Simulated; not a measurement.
# SiO2: deformation potentials from strained cells

Wanted: volume and shear deformation potentials of SiO2, with elastic constants from the same runs. The cell was relaxed beforehand at this level; its volume lies 1.2 % over that of the starting entry.

Program: an electronic-structure code. Level of theory: DFT PBEsol, scalar-relativistic, plane waves, PAW; PAW set soft_1. Results are calculated unless marked as measured.

This is a report of a sequence of runs, with most program output left out.

### 1. Starting point

It takes space group Fddd (No. 70, orthorhombic). Conventional cell: a = 4.732 Å, b = 9.481 Å, c = 14.782 Å, α = 90.00°, β = 90.00°, γ = 90.00°. Nearest to Si lie 4 O at 1.61 to 1.63 Å. Nearest to O lie 2 Si at 1.61 Å. Nearest to O lie 2 Si at 1.63 Å. Farther neighbours and most contacts between anions are not listed.

### 2. Tight relaxation

The runs that follow take small differences, which need a base closer to rest than an ordinary relaxation gives.

The input, input.yaml:

```yaml
crystal:
  lattice:
    - [0.0, 4.7404924977, 7.3908320802]
    - [2.3659058026, 0.0, 7.3908320802]
    - [2.3659058026, 4.7404924977, 0.0]
  atoms:
    - { symbol: Si, position: [0.5631028723, 0.5631028723, 0.9368971277] }
    - { symbol: Si, position: [0.3131028723, 0.3131028723, 0.6868971277] }
    - { symbol: Si, position: [0.6868971277, 0.6868971277, 0.3131028723] }
    - { symbol: Si, position: [0.9368971277, 0.9368971277, 0.5631028723] }
    - { symbol: O, position: [0.625, 0.125, 0.625] }
    - { symbol: O, position: [0.625, 0.625, 0.125] }
    - { symbol: O, position: [0.625, 0.625, 0.625] }
    - { symbol: O, position: [0.125, 0.625, 0.625] }
    - { symbol: O, position: [0.1856751346, 0.8143248654, 0.1856751346] }
    - { symbol: O, position: [0.8143248654, 0.1856751346, 0.8143248654] }
    - { symbol: O, position: [0.4356751346, 0.0643248654, 0.4356751346] }
    - { symbol: O, position: [0.0643248654, 0.4356751346, 0.0643248654] }
kpoints:
  mp_grid: { grid: [6, 6, 6] }
hamiltonian:
  xc: pbesol
  pseudopotentials: { kind: paw, paw: { folder: soft_1 }, xc_functional: pbe }
scf:
  occupations: { method: fixed }
output:
  forces: true
  stress: true
  eigenvalues: true
basis:
  ecutwfc: 600.0
relax:
  adjacent_minimum: "off"
  f_tol: 0.001
  max_steps: 60
  cell: { stress_tol: 0.01 }
```

The run is started by

```bash
dft run input.yaml --threads 4 --pin off --max-ram 10240MiB --backend cpu --events-out ev --progress --plain --runs-dir out
```

Wall time 30 s (4 threads of Arm Neoverse V2, shared host); peak memory 0.94 GiB; 2 min of CPU time.

Little changed from the start: no atom moved by 0.005 Å and no cell edge by 0.1 %.

This step gave:

* free energy: -6986.4081 eV
* pressure: 2.20e-5 GPa
* energy per atom: -582.2007 eV
* volume per atom: 13.82 Å³/atom
* VBM k: 0, 0, 0
* CBM k: 0, 0, 0
* gap on the ground-state mesh: 5.625 eV
* direct gap on the ground-state mesh: 5.625 eV

### 3. Effective masses

The curvature is taken from levels at small steps around each extremum, in 13 directions and at two step lengths.

The input, input.yaml:

```yaml
crystal:
  lattice:
    - [0.0, 4.7405545703, 7.3906779622]
    - [2.3659209762, 0.0, 7.3906779622]
    - [2.3659209762, 4.7405545703, 0.0]
  atoms:
    - { symbol: Si, position: [0.5630972222, 0.5630972222, 0.9369027778] }
    - { symbol: Si, position: [0.3130972222, 0.3130972222, 0.6869027778] }
    - { symbol: Si, position: [0.6869027778, 0.6869027778, 0.3130972222] }
    - { symbol: Si, position: [0.9369027778, 0.9369027778, 0.5630972222] }
    - { symbol: O, position: [0.625, 0.125, 0.625] }
    - { symbol: O, position: [0.625, 0.625, 0.125] }
    - { symbol: O, position: [0.625, 0.625, 0.625] }
    - { symbol: O, position: [0.125, 0.625, 0.625] }
    - { symbol: O, position: [0.1856783001, 0.8143216999, 0.1856783001] }
    - { symbol: O, position: [0.8143216999, 0.1856783001, 0.8143216999] }
    - { symbol: O, position: [0.4356783001, 0.0643216999, 0.4356783001] }
    - { symbol: O, position: [0.0643216999, 0.4356783001, 0.0643216999] }
kpoints:
  mp_grid: { grid: [6, 6, 6] }
hamiltonian:
  xc: pbesol
  pseudopotentials: { kind: paw, paw: { folder: soft_1 }, xc_functional: pbe }
scf:
  occupations: { method: gaussian, width: 0.01 }
  n_extra_bands: 18
output:
  eigenvalues: true
  eigenstates:
    kpoints:
      - [0.0, 0.0, 0.0]
      - [0.0, 0.003012384, 0.003012384]
      - [0.006035862, 0.0, 0.006035862]
      - [0.009410103, 0.009410103, 0.0]
      - [0.004267999, 0.002130077, 0.006398076]
      - [-0.004267999, 0.002130077, -0.002137921]
      - [0.006653948, 0.008784025, 0.002130077]
      - [-0.006653948, -0.004523871, 0.002130077]
      [... 151 more points cut here ...]
basis:
  ecutwfc: 600.0
checkpoint:
  read: start.run
  write: ck
  compress: false
  write_wavefunctions: false
  write_every: 100000
```

Run time: 32 s. Hardware: 4 threads; peak memory 1.3 GiB; 2.1 min of CPU time.

This step gave:

| Quantity | Value |
| --- | --- |
| free energy | -6986.4083 eV |
| gap | 5.625 eV |
| least direct gap at the extrema | 5.625 eV |

Principal masses from central differences at 0.008 and 0.03 1/Å; none where several bands meet, where no mass tensor could be fitted or where the gap at the point is too small for a parabola; none for the valence maximum, since another band lies close below it and the curvature changes within a few kT or between the two step lengths. Band extrema:

| band | point | k1 | k2 | k3 | valleys in the zone | degeneracy | E - E_VBM (eV) | direct gap there (eV) | m1 (m_e) | m2 (m_e) | m3 (m_e) | DOS mass of one valley (m_e) | conductivity mass (m_e) | non-parabolicity (1/eV) |
| --- | --- | --- | --- | --- | --- | --- | --- | --- | --- | --- | --- | --- | --- | --- |
| conduction | Γ | 0 | 0 | 0 | 1 | 1 | 5.625 | 5.625 | 0.51 | 0.514 | 0.535 | 0.52 | 0.519 | - |
| valence | Γ | 0 | 0 | 0 | 1 | 1 | 0 | 5.625 | - | - | - | - | - | - |
| valence | (0,0.42,-0.58) | -5.00e-4 | 0.4162 | 0.4179 | 2 | 1 | -0.0794 | 8.116 | 2.82 | 3.54 | 3.68 | 3.32 | 3.3 | - |

The refined gap is 5.625 eV, within a few meV of the value on the ground-state mesh.

### 4. Strained cell: uniform, +0.5 %

Uniform scaling of the cell gives the volume potentials and the stiffness against it.

The cell differs from the one that the last finished run ended in (a 8.780 → 8.824 Å, b 7.760 → 7.799 Å, c 5.298 → 5.325 Å).

The input, input.yaml:

```yaml
crystal:
  lattice:
    - [0.0, 4.7642573431, 7.427631352]
    - [2.3777505811, 0.0, 7.427631352]
    - [2.3777505811, 4.7642573431, 0.0]
  atoms:
    - { symbol: Si, position: [0.5630972222, 0.5630972222, 0.9369027778] }
    - { symbol: Si, position: [0.3130972222, 0.3130972222, 0.6869027778] }
    - { symbol: Si, position: [0.6869027778, 0.6869027778, 0.3130972222] }
    - { symbol: Si, position: [0.9369027778, 0.9369027778, 0.5630972222] }
    - { symbol: O, position: [0.625, 0.125, 0.625] }
    - { symbol: O, position: [0.625, 0.625, 0.125] }
    - { symbol: O, position: [0.625, 0.625, 0.625] }
    - { symbol: O, position: [0.125, 0.625, 0.625] }
    - { symbol: O, position: [0.1856783001, 0.8143216999, 0.1856783001] }
    - { symbol: O, position: [0.8143216999, 0.1856783001, 0.8143216999] }
    - { symbol: O, position: [0.4356783001, 0.0643216999, 0.4356783001] }
    - { symbol: O, position: [0.0643216999, 0.4356783001, 0.0643216999] }
kpoints:
  mp_grid: { grid: [4, 4, 4] }
hamiltonian:
  xc: pbesol
  pseudopotentials: { kind: paw, paw: { folder: soft_1 }, xc_functional: pbe }
scf:
  occupations: { method: gaussian, width: 0.01 }
  n_extra_bands: 11
output:
  forces: true
  stress: true
  eigenvalues: true
  eigenstates: { kpoints: [[0.0, 0.0, 0.0], [0.0, 0.0, 0.0]] }
  write_potential: true
  volumetric_format: npy
basis:
  ecutwfc: 600.0
relax:
  adjacent_minimum: "off"
  f_tol: 0.002
  max_steps: 30
```

Run time: 25 s. Hardware: 4 threads; peak memory 0.79 GiB.

The steps of the relaxation:

| step | energy less that of the first step (eV) | largest force component (eV/Å) |
| --- | --- | --- |
| 1 | 0.0000 | 0.1876 |
| 2 | -0.0026 | 0.1460 |
| 3 | -0.0061 | 0.0952 |
| 4 | -0.0054 | 0.1640 |
| 5 | -0.0064 | 0.0001 |
| 6 | -0.0064 | 0.0001 |

Relaxation step 4 was tried and not accepted.

Forces are held to the 8 operations that the run works with; a distortion that breaks them can't arise in this run.

The atoms that moved most (Å):

| atom | dx | dy | dz | length |
| --- | --- | --- | --- | --- |
| O10 | 0.000 | -0.017 | 0.000 | 0.017 |
| O12 | 0.000 | -0.017 | 0.000 | 0.017 |
| O11 | 0.000 | 0.017 | 0.000 | 0.017 |
| O9 | 0.000 | 0.017 | 0.000 | 0.017 |

Final coordinates:

```cif
data_structure
_symmetry_space_group_name_H-M 'P 1'
_symmetry_Int_Tables_number 1
_cell_length_a 8.8243
_cell_length_b 7.7989
_cell_length_c 5.3246
_cell_angle_alpha 82.175
_cell_angle_beta 61.113
_cell_angle_gamma 36.712
_cell_volume 168.28
loop_
_atom_site_label
_atom_site_type_symbol
_atom_site_fract_x
_atom_site_fract_y
_atom_site_fract_z
_atom_site_occupancy
Si1 Si 0.56329 0.56329 0.93671 1
Si2 Si 0.31329 0.31329 0.68671 1
Si3 Si 0.68671 0.68671 0.31329 1
Si4 Si 0.93671 0.93671 0.56329 1
O5 O 0.62500 0.12500 0.62500 1
O6 O 0.62500 0.62500 0.12500 1
O7 O 0.62500 0.62500 0.62500 1
O8 O 0.12500 0.62500 0.62500 1
O9 O 0.18748 0.81252 0.18748 1
O10 O 0.81252 0.18748 0.81252 1
O11 O 0.43748 0.06252 0.43748 1
O12 O 0.06252 0.43748 0.06252 1
```

A gap read on the k-mesh alone can miss the band edges.

From the run's Fermi level; bands 1 to 32 are filled. Levels at the listed points:

| k1 | k2 | k3 | band 30 (eV) | band 31 (eV) | band 32 (eV) | band 33 (eV) | band 34 (eV) | band 35 (eV) |
| --- | --- | --- | --- | --- | --- | --- | --- | --- |
| 0 | 0 | 0 | -3.202 | -2.816 | -2.768 | 2.768 | 5.286 | 5.395 |
| 0 | 0 | 0 | -3.202 | -2.816 | -2.768 | 2.768 | 5.286 | 5.395 |

The pressure is -1.78 GPa.

### 5. Strained cell: uniform, -0.5 %

The same strain reversed: the difference of the two runs gives the linear term.

The cell differs from the one that the last finished run ended in (a 8.824 → 8.736 Å, b 7.799 → 7.721 Å, c 5.325 → 5.272 Å).

input.yaml: that of step 4 with these lines changed.

```diff
@@ -2,5 +2,5 @@
   lattice:
-    - [0.0, 4.7642573431, 7.427631352]
-    - [2.3777505811, 0.0, 7.427631352]
-    - [2.3777505811, 4.7642573431, 0.0]
+    - [0.0, 4.7168517974, 7.3537245724]
+    - [2.3540913713, 0.0, 7.3537245724]
+    - [2.3540913713, 4.7168517974, 0.0]
   atoms:
```

Run time: 24 s. Hardware: 4 threads; peak memory 0.77 GiB.

Step by step:

| step | energy less that of the first step (eV) | largest force component (eV/Å) |
| --- | --- | --- |
| 1 | 0.0000 | 0.1973 |
| 2 | -0.0026 | 0.1563 |
| 3 | -0.0068 | 0.0400 |
| 4 | -0.0064 | 0.1048 |
| 5 | -0.0068 | 0.0001 |
| 6 | -0.0068 | 0.0002 |

Relaxation step 4 was tried and not accepted.

Forces are held to the 8 operations that the run works with; a distortion that breaks them can't arise in this run.

The atoms that moved most (Å):

| atom | dx | dy | dz | length |
| --- | --- | --- | --- | --- |
| O9 | 0.000 | -0.017 | 0.000 | 0.017 |
| O12 | 0.000 | 0.017 | 0.000 | 0.017 |
| O11 | 0.000 | -0.017 | 0.000 | 0.017 |
| O10 | 0.000 | 0.017 | 0.000 | 0.017 |

Final coordinates:

```xyz
12
Lattice="0.0000 4.7169 7.3537 2.3541 0.0000 7.3537 2.3541 4.7169 0.0000" Properties=species:S:1:pos:R:3 pbc="T T T"
Si    3.5311    7.0753    8.2787
Si    2.3541    4.7169    4.6018
Si    2.3541    4.7169   10.1057
Si    3.5311    7.0753   13.7825
O     1.7656    5.8961    5.5153
O     1.7656    3.5376    9.1922
O     2.9426    5.8961    9.1922
O     2.9426    3.5376    5.5153
O     2.3541    1.7344    7.3537
O     2.3541    7.6993    7.3537
O     1.1770    4.0929    3.6769
O     1.1770    0.6240    3.6769
```

From the run's Fermi level; bands 1 to 32 are filled. Levels at the listed points:

| k1 | k2 | k3 | band 30 (eV) | band 31 (eV) | band 32 (eV) | band 33 (eV) | band 34 (eV) | band 35 (eV) |
| --- | --- | --- | --- | --- | --- | --- | --- | --- |
| 0 | 0 | 0 | -3.281 | -2.868 | -2.853 | 2.853 | 5.397 | 5.413 |
| 0 | 0 | 0 | -3.281 | -2.868 | -2.853 | 2.853 | 5.397 | 5.413 |

The pressure is 1.85 GPa.

### 6. Strained cell: along x, +0.5 %

A stretch along x gives the potentials and stresses for that axis.

The cell differs from the one that the last finished run ended in (a 8.736 → 8.780 Å, b 7.721 → 7.764 Å, c 5.272 → 5.303 Å).

input.yaml: that of step 5 with these lines changed.

```diff
@@ -2,5 +2,5 @@
   lattice:
-    - [0.0, 4.7168517974, 7.3537245724]
-    - [2.3540913713, 0.0, 7.3537245724]
-    - [2.3540913713, 4.7168517974, 0.0]
+    - [0.0, 4.7405545703, 7.3906779622]
+    - [2.3777505811, 0.0, 7.3906779622]
+    - [2.3777505811, 4.7405545703, 0.0]
   atoms:
```

The job ended after 19 s (4 threads; peak memory 0.74 GiB; 72 s of CPU time).

Relaxation path:

| step | energy less that of the first step (eV) | largest force component (eV/Å) |
| --- | --- | --- |
| 1 | 0.0000 | 0.1101 |
| 2 | -0.0006 | 0.0683 |
| 3 | -0.0012 | 0.0142 |
| 4 | -0.0013 | 0.0013 |
| 5 | -0.0013 | 0.0013 |

The run keeps the 8 symmetry operations that it works with, so distortions that break them were not tested.

The relaxed structure:

```xyz
12
Lattice="0.0000 4.7406 7.3907 2.3778 0.0000 7.3907 2.3778 4.7406 0.0000" Properties=species:S:1:pos:R:3 pbc="T T T"
Si    3.5666    7.1108    8.3223
Si    2.3778    4.7406    4.6270
Si    2.3778    4.7406   10.1544
Si    3.5666    7.1108   13.8497
O     1.7833    5.9257    5.5430
O     1.7833    3.5554    9.2383
O     2.9722    5.9257    9.2383
O     2.9722    3.5554    5.5430
O     2.3778    1.7665    7.3907
O     2.3778    7.7146    7.3907
O     1.1889    4.1368    3.6953
O     1.1889    0.6038    3.6953
```

From the run's Fermi level; bands 1 to 32 are filled. Levels at the listed points:

| k1 | k2 | k3 | band 30 (eV) | band 31 (eV) | band 32 (eV) | band 33 (eV) | band 34 (eV) | band 35 (eV) |
| --- | --- | --- | --- | --- | --- | --- | --- | --- |
| 0 | 0 | 0 | -3.221 | -2.832 | -2.797 | 2.797 | 5.342 | 5.403 |
| 0 | 0 | 0 | -3.221 | -2.832 | -2.797 | 2.797 | 5.342 | 5.403 |

From the first step to the last the energy fell by 0.001 eV, and the largest move was 0.006 Å (O10 and 3 other atoms alike).

### 7. Strained cell: along x, -0.5 %

input.yaml: that of step 6 with these lines changed.

```diff
@@ -3,4 +3,4 @@
     - [0.0, 4.7405545703, 7.3906779622]
-    - [2.3777505811, 0.0, 7.3906779622]
-    - [2.3777505811, 4.7405545703, 0.0]
+    - [2.3540913713, 0.0, 7.3906779622]
+    - [2.3540913713, 4.7405545703, 0.0]
   atoms:
```

Wall time 18 s (4 threads); peak memory 0.74 GiB; 68 s of CPU time.

Relaxation path:

| step | energy less that of the first step (eV) | largest force component (eV/Å) |
| --- | --- | --- |
| 1 | 0.0000 | 0.1144 |
| 2 | -0.0006 | 0.0705 |
| 3 | -0.0013 | 0.0157 |
| 4 | -0.0013 | 0.0010 |
| 5 | -0.0013 | 0.0010 |

Forces are held to the 8 operations that the run works with; a distortion that breaks them can't arise in this run.

The relaxed structure:

```xyz
12
Lattice="0.0000 4.7406 7.3907 2.3541 0.0000 7.3907 2.3541 4.7406 0.0000" Properties=species:S:1:pos:R:3 pbc="T T T"
Si    3.5311    7.1108    8.3244
Si    2.3541    4.7406    4.6290
Si    2.3541    4.7406   10.1523
Si    3.5311    7.1108   13.8477
O     1.7656    5.9257    5.5430
O     1.7656    3.5554    9.2383
O     2.9426    5.9257    9.2383
O     2.9426    3.5554    5.5430
O     2.3541    1.7544    7.3907
O     2.3541    7.7267    7.3907
O     1.1770    4.1247    3.6953
O     1.1770    0.6159    3.6953
```

From the run's Fermi level; bands 1 to 32 are filled. Levels at the listed points:

| k1 | k2 | k3 | band 30 (eV) | band 31 (eV) | band 32 (eV) | band 33 (eV) | band 34 (eV) | band 35 (eV) |
| --- | --- | --- | --- | --- | --- | --- | --- | --- |
| 0 | 0 | 0 | -3.265 | -2.854 | -2.827 | 2.827 | 5.353 | 5.386 |
| 0 | 0 | 0 | -3.265 | -2.854 | -2.827 | 2.827 | 5.353 | 5.386 |

### 8. Strained cell: along y, +0.5 %

A stretch along y gives the potentials and stresses for that axis.

The cell differs from the one that the last finished run ended in (c 5.293 → 5.319 Å; other edges change by under 0.2 %).

input.yaml: that of step 7 with these lines changed.

```diff
@@ -2,5 +2,5 @@
   lattice:
-    - [0.0, 4.7405545703, 7.3906779622]
-    - [2.3540913713, 0.0, 7.3906779622]
-    - [2.3540913713, 4.7405545703, 0.0]
+    - [0.0, 4.7642573431, 7.3906779622]
+    - [2.3659209762, 0.0, 7.3906779622]
+    - [2.3659209762, 4.7642573431, 0.0]
   atoms:
```

Elapsed: 15 s, on 4 threads; peak memory 0.74 GiB.

From the run's Fermi level; bands 1 to 32 are filled. Levels at the listed points:

| k1 | k2 | k3 | band 30 (eV) | band 31 (eV) | band 32 (eV) | band 33 (eV) | band 34 (eV) | band 35 (eV) |
| --- | --- | --- | --- | --- | --- | --- | --- | --- |
| 0 | 0 | 0 | -3.231 | -2.842 | -2.799 | 2.799 | 5.323 | 5.391 |
| 0 | 0 | 0 | -3.231 | -2.842 | -2.799 | 2.799 | 5.323 | 5.391 |

(Continued in part 2 of 2.)

[Launcher and loader lines and one remark on files are left out of these logs.]

[Logs are printed without paths, hosts, clocks, repeated set-up lines and the standing remarks that a program may print on its own settings, such as how far it seeks lower states.]

[Hosts, paths, dates, database ids (printed as entryN), source tags and the programs' standing remarks are cut or masked in the printed files.]
